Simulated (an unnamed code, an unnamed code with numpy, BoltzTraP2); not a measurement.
## N: Seebeck coefficient, 900 K against p-type doping, fitted and tested on a withheld row

System: N, 4 N in the cell, space group P6_3/mmc. Cell as run: a = 3.517, b = 3.517, c = 6.847 Å, angles 90.0, 90.0, 120.0°, 4 atoms. From the study “Carriers in N”.

Method: DFT LDA, scalar-relativistic, plane waves, PAW (unnamed code). Settings shared by all rows: cutoff 420 eV. A second conduction valley lies only 0.003 eV higher, about kT at 300 K or less and within the error of the functional, so it shares the electrons and the place of the minimum is not settled. Semilocal functionals usually give gaps that are too small, and light masses that are too light along with them.

Boltzmann transport in rigid bands with a constant relaxation time, without phonon drag. Mean of the diagonal.

The table, with one value held back:

| p-type doping (cm⁻³) | Seebeck coefficient, 900 K (μV/K) |
| --- | --- |
| 1.000e17 | 1039.7 |
| 1.000e18 | 841.3 |
| 3.000e18 | 746.6 |
| 1.000e19 | 642.8 |
| 3.000e19 | 548.1 |
| 1.000e20 | ? |
| 3.000e20 | 349.6 |
| 1.000e21 | 245.6 |

**Question.** What Seebeck coefficient, 900 K should the row at p-type doping = 1.000e20 cm⁻³ hold? Fit a suitable law to the other rows.

**Law.** For a non-degenerate semiconductor the Seebeck coefficient moves by (k/e) ln 10 = 198 μV/K for each decade of carriers, a straight line in log10 n. Only rows with |S| over 200 μV/K (a picked bound, near the onset of degeneracy) and past any maximum of |S| are used. In symbols, S = c0 + c1 log10 n, with Seebeck coefficient, 900 K in μV/K.

**Fit.** Least squares on 7 rows: the means are 19.0616 for log10 n and 630.529 for the value; the sums about the means are Sxx = 11.656 and Sxy = -2313.93. So c1 = Sxy/Sxx = -198.517 and c0 = 630.529 − c1 × 19.0616 = 4414.58.

| p-type doping (cm⁻³) | log10 n | computed | fit | computed − fit |
| --- | --- | --- | --- | --- |
| 1.000e17 | 17 | 1039.7 | 1039.79 | -0.09 |
| 1.000e18 | 18 | 841.3 | 841.27 | 0.03 |
| 3.000e18 | 18.477 | 746.6 | 746.58 | 0.02 |
| 1.000e19 | 19 | 642.8 | 642.76 | 0.04 |
| 3.000e19 | 19.477 | 548.1 | 548.06 | 0.04 |
| 3.000e20 | 20.477 | 349.6 | 349.55 | 0.05 |
| 1.000e21 | 21 | 245.6 | 245.72 | -0.12 |

The slope is -199 μV/K a decade, 100 % of the non-degenerate 198.

**Prediction.** At p-type doping = 1.000e20 cm⁻³, log10 n = 20, so the law predicts 444.24 μV/K. The computed value is 444.3 μV/K, within one unit of its last digit of the prediction. The row lies between fitted rows, so this is an interpolation. The miss is of the size of the rounding of the printed values.

Measured cost of this study's runs, whether or not they are used above (unnamed code, LDA, N, 4 atoms, cutoff 420 eV), all on 2 threads of Arm Neoverse V1, shared host:

| run | k-mesh | dense mesh | runs | wall time |
| --- | --- | --- | --- | --- |
| SCF | 6×6×4 | – | 1 | 0.89 s |
| cell relaxation | 6×6×4 | – | 1 | 5.4 s |
| cell relaxation | 9×9×4 | – | 4 | 2 to 39 s each |
| SCF, dense-mesh levels and bands, from a saved state | 9×9×4 | 18×18×8 | 1 | 5.3 s |
| SCF and states at listed k-points, from a saved state | 9×9×4 | – | 3 | 1.5 to 5.2 s each |

[Hosts, paths, dates, database ids (printed as entryN), source tags and the programs' standing remarks are cut or masked in the printed files.]
